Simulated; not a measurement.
# Bilayer GaSe: surface electronic structure, part 3 of 3

Aim: the bands that angle-resolved photoemission would see on bilayer GaSe, and the vacuum level.

From the literature, measured:
- Band energy, valence band maximum against Fermi level, 2 tetralayers: -1.8 eV (ARPES, 60 eV photons; MBE grown on bilayer graphene; 300 K; relative to Fermi level, so depends on doping and band alignment with the graphene substrate). “Tunable Quasiparticle Band Gap in Few Layer GaSe/graphene Van der Waals Heterostructures”, 2017, arxiv:1707.01288.

DFT, PBE, plane-wave PAW, default files, scalar-relativistic (the session's first sound run).

So far, gap on the k-mesh (eV): step 2 (the crystal that the slab is cut from) 1.21.

## (5) With PBEsol

This step: DFT, PBEsol, plane-wave PAW, default files, scalar-relativistic.

The run is repeated with PBEsol on the same cell, to see how much the levels hang on the functional.

Input file input.yaml:

```yaml
crystal:
  lattice:
    - [3.742, 0.0, 0.0]
    - [-1.871, 3.240667061, 0.0]
    - [0.0, 0.0, 27.7352]
  atoms:
    - { symbol: Se, position: [0.3333333333, 0.6666666667, 0.7313116073] }
    - { symbol: Ga, position: [0.6666666667, 0.3333333333, 0.6882273272] }
    - { symbol: Ga, position: [0.6666666667, 0.3333333333, 0.600159636] }
    - { symbol: Se, position: [0.3333333333, 0.6666666667, 0.5571945805] }
    - { symbol: Se, position: [0.6666666667, 0.3333333333, 0.4428054195] }
    - { symbol: Ga, position: [0.3333333333, 0.6666666667, 0.399840364] }
    - { symbol: Ga, position: [0.3333333333, 0.6666666667, 0.3117726728] }
    - { symbol: Se, position: [0.6666666667, 0.3333333333, 0.2686883927] }
kpoints:
  mp_grid: { grid: [12, 12, 1] }
scf:
  occupations: { method: fermi_dirac, width: 0.02 }
  n_extra_bands: 12
hamiltonian:
  xc: pbesol
  pseudopotentials: { kind: paw }
output:
  forces: true
  write_potential: true
  volumetric_format: []
  eigenstates:
    kpoints:
      - [0.33333333, 0.33333333, 0.0]
      - [0.31666667, 0.31666667, 0.0]
      - [0.3, 0.3, 0.0]
      - [0.28333333, 0.28333333, 0.0]
      - [0.26666667, 0.26666667, 0.0]
      - [0.25, 0.25, 0.0]
      # [... 40 more points ...]
      - [0.36666667, 0.26666667, 0.0]
      - [0.35, 0.3, 0.0]
    e_range: [-8.0, 6.0]
    unfold:
      supercell_matrix: [[1, 0, 0], [0, 1, 0], [0, 0, 1]]
      layers:
        axis: 3
        edges: [0.124467, 0.355806, 0.412881, 0.587119, 0.644193, 0.875532]
```

Command:

```bash
$ dft run input.yaml --threads 4 --pin off --max-ram 14336MiB --backend cpu --events-out ev --progress --plain --runs-dir out
```

Elapsed: 18 s, on 4 threads of Arm Neoverse V2, shared host; peak memory 1.1 GiB.

This step gave:

```
free energy                                                         : -36674.0505 eV
Fermi energy                                                        : 2.451 eV
gap on the k-mesh                                                   : 1.608 eV
ionisation potential, upper face                                    : 5.522 eV
upper vacuum level less the lowest empty level (Kohn–Sham affinity) : 3.914 eV
ionisation potential, lower face                                    : 5.522 eV
```

A(k,E), total over k along the path and E. Zero: valence-band maximum.

Values in eV⁻¹, 12 rows by 16 columns, each cell a mean:
```
1.3 2.1 3.7 4.1 4.4 4.1 2.8 3.4 4.7 4.5 2.7 1.8 1.7 1.6 3.1 1.4
2.3 1.7 1.4 1.9 2.1 2.9 3.4 3.3 2.3 1.5 2.9 3.5 3.6 3.8 2.1 2.3
1.8 2.3 3.7 3.5 3.5 2.6 1.7 2.0 3.1 2.2 0.6 0.3 0.4 0.6 1.4 1.8
1.8 1.5 0.4 0.2 0.2 1.2 1.9 1.7 0.6 1.5 3.1 3.4 3.3 3.2 2.3 1.8
0.1 0.1 0.1 0.1 0.1 0.1 0.4 0.2 0.1 0.1 0.2 0.2 0.4 0.2 0.1 0.1
0.1 0.1 0.2 0.9 1.3 1.4 1.6 1.5 1.3 1.1 0.3 0.1 0.1 0.1 0.1 0.1
1.0 1.6 1.8 1.3 3.2 5.9 7.2 7.1 4.4 3.6 2.7 1.8 1.0 1.0 1.1 0.9
3.9 2.3 2.7 4.5 3.4 1.8 0.2 0.6 3.0 2.2 3.9 5.4 6.1 5.4 3.5 4.0
1.6 4.0 4.3 2.4 1.4 0.9 0.9 0.9 0.9 2.2 1.6 1.4 1.8 2.5 3.4 1.5
2.7 1.3 0.4 1.4 1.7 1.1 0.9 1.0 1.4 1.8 1.1 0.7 0.3 0.3 1.3 2.7
0.9 1.4 1.7 0.7 0.1 0.1 0.1 0.1 0.1 0.3 1.6 1.1 0.2 0.3 0.5 0.8
2.5 2.0 1.8 1.7 1.7 1.7 1.7 1.7 1.7 1.8 1.8 2.0 2.0 2.0 2.3 2.5
```
Columns: k along the path (Å⁻¹) from 0 to 2.65; rows upwards: E (eV) from -6.88 to 5.79.

Peaks of A(k,E) at the labelled points: for each region the eleven nearest the zero at most, each over 6 % of that point's highest, and the highest may be left out; weight and spread sum the levels within three half widths or 0.3 eV, so near peaks share levels. Peaks of the spectral function, the first 40 of 96 rows:

```tsv
point	weight on	E (eV)	A (1/eV)	weight near the peak	rms spread of levels (eV)
K	total	-4.28	5.435	2	0.065
K	total	-4.18	5.587	2	0.065
K	total	-3.86	5.582	2	0.066
K	total	-3.76	5.444	2	0.066
K	total	-2.54	8.232	2	0
K	total	-2	8.553	2	0
K	total	-1.66	8.406	2	0
K	total	1.94	4.283	1	0
K	total	2.26	4.328	1	0
K	total	2.98	8.075	2	0
K	total	4.3	8.121	2	0
K	top	-4.16	1.48	0.797	0.171
K	top	-3.88	1.737	0.853	0.168
K	top	-2.54	1.618	0.386	0
K	top	-2	2.765	0.662	0
K	top	-1.66	1.953	0.455	0
K	top	1.94	0.939	0.215	0
K	top	2.26	1.176	0.276	0
K	top	2.98	1.991	0.493	0
K	top	4.3	2.066	0.508	0
K	top	4.7	1.151	0.266	0
K	top	5.44	1.009	0.245	0
K	middle	-4.28	2.455	0.796	0.062
K	middle	-3.76	2.192	0.703	0.062
K	middle	-2.54	2.953	0.726	0
K	middle	-2	1.571	0.343	0
K	middle	-1.66	2.779	0.677	0
K	middle	1.94	0.93	0.22	0
K	middle	2.26	0.688	0.152	0
K	middle	2.98	2.259	0.562	0
K	middle	4.3	1.556	0.378	0
K	middle	4.7	1.227	0.289	0
K	middle	5.44	0.912	0.219	0
Γ	total	-4.1	4.089	1	0
Γ	total	-3.52	4.051	1	0
Γ	total	-0.7	20.11	9	0.086
Γ	total	-0.06	4.481	1	0
Γ	total	1.6	4.15	1	0
Γ	total	2.18	4.227	1	0
Γ	total	2.72	7.453	2	0.024
```

From the valence-band maximum. Table of planar mean, electrostatic potential by z:

z (Å), planar mean, electrostatic potential (eV) and a bar from the least value:
```
        0       5.52 ##############################
        1       5.52 ##############################
        2       5.52 ##############################
        3       5.52 ##############################
        4       5.52 ##############################
        5       5.49 ##############################
        6       4.93 ############################
        7      -1.67 ###########
        8      -5.99 
        9      -2.90 ########
       10       2.47 ######################
       11      -4.09 #####
       12      -4.61 ####
       13       0.33 #################
       14       4.75 ############################
       15      -1.70 ###########
       16      -6.07 
       17      -2.91 ########
       18       2.45 ######################
       19      -4.06 #####
       20      -4.58 ####
       21       0.37 #################
       22       5.26 #############################
       23       5.51 ##############################
       24       5.52 ##############################
       25       5.52 ##############################
       26       5.52 ##############################
       27       5.52 ##############################
```

Levels are drawn here with a half width of 0.08 eV, so heights of A(k,E) don't compare between steps with other widths.

Side by side:

```tsv
quantity	this run	base run	difference
ionisation potential, upper face (eV)	5.5218	5.493	0.0288
upper vacuum level less the lowest empty level (Kohn–Sham affinity) (eV)	3.9136	3.8067	0.107
gap on the k-mesh (eV)	1.6083	1.6862	-0.0780
```

The two runs differ clearly in the gap on the k-mesh: 1.61 eV against 1.69 eV.

## (6) Constant-energy maps

This step: DFT, PBE, plane-wave PAW, default files, scalar-relativistic.

Analysers record intensity over the zone at fixed energy, so the same weights are taken on a square grid of wave vectors.

input.yaml, the sections that differ from step 5:

```yaml
hamiltonian:
  xc: pbe
  pseudopotentials: { kind: paw }
output:
  forces: true
  write_potential: true
  volumetric_format: []
  eigenstates:
    kpoints:
      - [0.2841395, -0.2620231, 0.0]
      - [0.3557256, -0.2978161, 0.0]
      - [0.4273116, -0.3336092, 0.0]
      - [0.4988977, -0.3694022, 0.0]
      - [-0.4295163, -0.4051952, 0.0]
      - [-0.3579302, -0.4409882, 0.0]
      # [... 113 more points ...]
      - [-0.071586, 0.035793, 0.0]
      - [0.0, 0.0, 0.0]
    e_range: [-3.0, 1.5]
    unfold:
      supercell_matrix: [[1, 0, 0], [0, 1, 0], [0, 0, 1]]
      layers:
        axis: 3
        edges: [0.124467, 0.355806, 0.412881, 0.587119, 0.644193, 0.875532]
# crystal, kpoints, scf: as in step 5
```

Wall time 36 s (4 threads); peak memory 1.7 GiB; 2.4 min of CPU time.

This step gave:

* free energy: -37013.0372 eV
* Fermi energy: 2.569 eV
* gap on the k-mesh: 1.686 eV
* ionisation potential, upper face: 5.493 eV
* upper vacuum level less the lowest empty level (Kohn–Sham affinity): 3.807 eV
* ionisation potential, lower face: 5.493 eV

A(k, E = -0.30 eV), top over kx and ky. Zero: valence-band maximum; centre [0, 0, 0]; axes [1, 0, 0], [0, 1, 0].

Values in eV⁻¹, 12 rows by 16 columns, each cell a mean:
```
0.331 0.105 0.045 0.033 0.035 0.038 0.044 0.060 0.060 0.044 0.038 0.035 0.033 0.045 0.105 0.331
0.439 0.134 0.050 0.035 0.034 0.034 0.035 0.044 0.044 0.035 0.034 0.034 0.035 0.050 0.134 0.439
0.277 0.095 0.045 0.033 0.037 0.046 0.059 0.079 0.079 0.059 0.046 0.037 0.033 0.045 0.095 0.277
0.108 0.063 0.050 0.048 0.060 0.122 0.260 0.339 0.339 0.260 0.122 0.060 0.048 0.050 0.063 0.108
0.044 0.035 0.036 0.065 0.151 0.390 0.471 0.436 0.436 0.471 0.390 0.151 0.065 0.036 0.035 0.044
0.034 0.034 0.038 0.084 0.295 0.464 0.436 0.551 0.551 0.436 0.464 0.295 0.084 0.038 0.034 0.034
0.034 0.034 0.038 0.084 0.295 0.464 0.436 0.551 0.551 0.436 0.464 0.295 0.084 0.038 0.034 0.034
0.044 0.035 0.036 0.065 0.151 0.390 0.471 0.436 0.436 0.471 0.390 0.151 0.065 0.036 0.035 0.044
0.108 0.063 0.050 0.048 0.060 0.122 0.260 0.339 0.339 0.260 0.122 0.060 0.048 0.050 0.063 0.108
0.277 0.095 0.045 0.033 0.037 0.046 0.059 0.079 0.079 0.059 0.046 0.037 0.033 0.045 0.095 0.277
0.439 0.134 0.050 0.035 0.034 0.034 0.035 0.044 0.044 0.035 0.034 0.034 0.035 0.050 0.134 0.439
0.331 0.105 0.045 0.033 0.035 0.038 0.044 0.060 0.060 0.044 0.038 0.035 0.033 0.045 0.105 0.331
```
Columns: kx (Å⁻¹) from -1.20 to 1.20; rows upwards: ky (Å⁻¹) from -1.20 to 1.20.

A(k, E = -0.80 eV), top over kx and ky. Zero: valence-band maximum; centre [0, 0, 0]; axes [1, 0, 0], [0, 1, 0].

Values in eV⁻¹, 12 rows by 16 columns, each cell a mean:
```
0.51 0.53 0.18 0.08 0.09 0.12 0.17 0.19 0.19 0.17 0.12 0.09 0.08 0.18 0.53 0.51
0.38 0.54 0.24 0.08 0.07 0.08 0.08 0.10 0.10 0.08 0.08 0.07 0.08 0.24 0.54 0.38
0.56 0.48 0.15 0.08 0.10 0.20 0.29 0.31 0.31 0.29 0.20 0.10 0.08 0.15 0.48 0.56
0.59 0.20 0.10 0.11 0.29 0.55 0.53 0.57 0.57 0.53 0.55 0.29 0.11 0.10 0.20 0.59
0.18 0.09 0.08 0.24 0.60 0.50 0.44 0.72 0.72 0.44 0.50 0.60 0.24 0.08 0.09 0.18
0.08 0.08 0.11 0.45 0.51 0.41 1.08 2.03 2.03 1.08 0.41 0.51 0.45 0.11 0.08 0.08
0.08 0.08 0.11 0.45 0.51 0.41 1.08 2.03 2.03 1.08 0.41 0.51 0.45 0.11 0.08 0.08
0.18 0.09 0.08 0.24 0.60 0.50 0.44 0.72 0.72 0.44 0.50 0.60 0.24 0.08 0.09 0.18
0.59 0.20 0.10 0.11 0.29 0.55 0.53 0.57 0.57 0.53 0.55 0.29 0.11 0.10 0.20 0.59
0.56 0.48 0.15 0.08 0.10 0.20 0.29 0.31 0.31 0.29 0.20 0.10 0.08 0.15 0.48 0.56
0.38 0.54 0.24 0.08 0.07 0.08 0.08 0.10 0.10 0.08 0.08 0.07 0.08 0.24 0.54 0.38
0.51 0.53 0.18 0.08 0.09 0.12 0.17 0.19 0.19 0.17 0.12 0.09 0.08 0.18 0.53 0.51
```
Columns: kx (Å⁻¹) from -1.20 to 1.20; rows upwards: ky (Å⁻¹) from -1.20 to 1.20.

Levels are drawn here with a half width of 0.2 eV, so heights of A(k,E) don't compare between steps with other widths.

In the map at -0.30 eV the intensity peaks 0.00 Å⁻¹ from the map's centre (the map runs past the first zone), and 20 % of the points pass 30 % of that peak; the grid step of 0.12 Å⁻¹ is coarse against sharp contours.

## (7) Results

| Property | Result |
| --- | --- |
| ionisation potential | 5.49 eV |
| electron affinity (Kohn–Sham) | 3.81 eV |

The valence top of bilayer GaSe lies 5.49 eV below the vacuum and the lowest empty level 3.81 eV. The gap on the path is indirect, from a point between K and Γ to Γ. The scalar-relativistic gap is 0.47 eV wider than in the crystal as given, the usual direction, since the bands that disperse along the stacking narrow in few sheets; relaxation of the sheet may add to it. At 21.2 eV the valence spectrum has its highest listed peaks within 10.7 eV at 1.9 eV (Se 4p) and 3.5 eV (Se 4p). At 1486.7 eV the valence spectrum has its highest listed peaks within 13 eV at 1.9 eV (Se 4p), 3.5 eV (Se 4p), 6.5 eV (mixed, Ga 4s leading) and 12.3 eV (Se 4s), and the deeper Ga 3d line at 14.5 eV is higher still (without the spin–orbit splitting that a measurement shows). The shell named is the one with most of the intensity, cross sections included, not always the one with most states there. In the main run, from 1486.7 eV towards hard X-rays the Se 4s share grows by 42 points, as its cross section falls more slowly with photon energy than those of the shells it gains on. With PBEsol, the ionisation potential moves from 5.49 to 5.52 eV. No difference from the measured values is worked out, since they weren't matched one to one with these outputs. The in-plane lattice is the parent's, not this functional's own, and band edges are sensitive to such strain. Semilocal functionals put filled localised shells such as Ga 3d too near the top of the filled states. The affinity uses the Kohn–Sham gap, which is too small, so the true affinity is lower and the true ionisation potential usually higher.

[Logs are printed without paths, hosts, clocks, repeated set-up lines and the standing remarks that a program may print on its own settings, such as how far it seeks lower states.]

[Hosts, paths, dates, database ids (printed as entryN), source tags and the programs' standing remarks are cut or masked in the printed files.]

[Maps of the electrostatic potential energy from the program leave out the sawtooth potential of an applied field or a dipole correction, so their vacuum need not be flat; work functions include it.]
